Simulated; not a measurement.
# TiS2 (P-3m1): energy less the reference against strain, fitted and tested on a withheld row

The database entry behind the starting cell is an old determination (1949), so it need not match the best structure at ambient conditions.

System: TiS2 (P-3m1), 2 S and 1 Ti in the cell. From the study “TiS2 (P-3m1) under uniaxial strain along c”.

Method: DFT PBE+D3(BJ), scalar-relativistic, plane waves, PAW; PAW set soft_1. Settings shared by all rows: cutoff 420 eV, 15×15×8 k-mesh. Only the zone centre was solved, so an instability at another wavevector cannot show here.

Stress is positive in compression; energies are extrapolated to zero smearing, and E0 is that at rest; the edges not held and the atoms are relaxed in each cell; all runs use 15×15×8 k points and Methfessel-Paxton smearing of 0.2 eV.

Computed values, one withheld:

```
strain (%)  energy less the reference (meV/atom)
        -4                                 6.335
        -3                                 3.361
        -2                                 1.397
        -1                                 0.318
         0                                 0.000
         1                                 0.307
         2                                     ?
         3                                 2.319
         4                                 3.857
```

**Question.** What energy less the reference should the row at strain = 2 % hold? Fit a suitable law to the other rows.

**Law.** Counted from rest, the energy starts with the square of the strain, and a cubic term holds the first anharmonic part. In symbols, E = c2 x² + c3 x³, x in %, with energy less the reference in meV/atom.

**Fit.** Least squares on 7 rows gives c2 = 0.31761 and c3 = -0.019324.

```
strain (%)  computed     fit  computed − fit
        -4     6.335  6.3185          0.0165
        -3     3.361  3.3802         -0.0192
        -2     1.397  1.4250         -0.0280
        -1     0.318  0.3369         -0.0189
         1     0.307  0.2983          0.0087
         3     2.319  2.3367         -0.0177
         4     3.857  3.8450          0.0120
```

The cubic term is negative, so stretching costs less than compression of the same size.

**Prediction.** At strain = 2 % the law predicts 1.1158 meV/atom. The computed value is 1.114 meV/atom, 0.0018 below the prediction. The row lies between fitted rows, so this is an interpolation. The miss is smaller than the rms residual of the fit, 0.0182.

Measured cost of this study's runs, whether or not they are used above (PBE+D3(BJ), TiS2, 3 atoms, k-mesh 15×15×8, cutoff 420 eV), all on 4 threads of Intel Xeon at 2.50GHz (Skylake/Cascade Lake), shared host:

| run | runs | wall time |
| --- | --- | --- |
| cell relaxation | 10 | 34 to 76 s each |
| DFPT phonons | 9 | 91 s to 2.3 min each |

[Logs are printed without paths, hosts, clocks, repeated set-up lines and the standing remarks that a program may print on its own settings, such as how far it seeks lower states.]

[Hosts, paths, dates, database ids (printed as entryN), source tags and the programs' standing remarks are cut or masked in the printed files.]
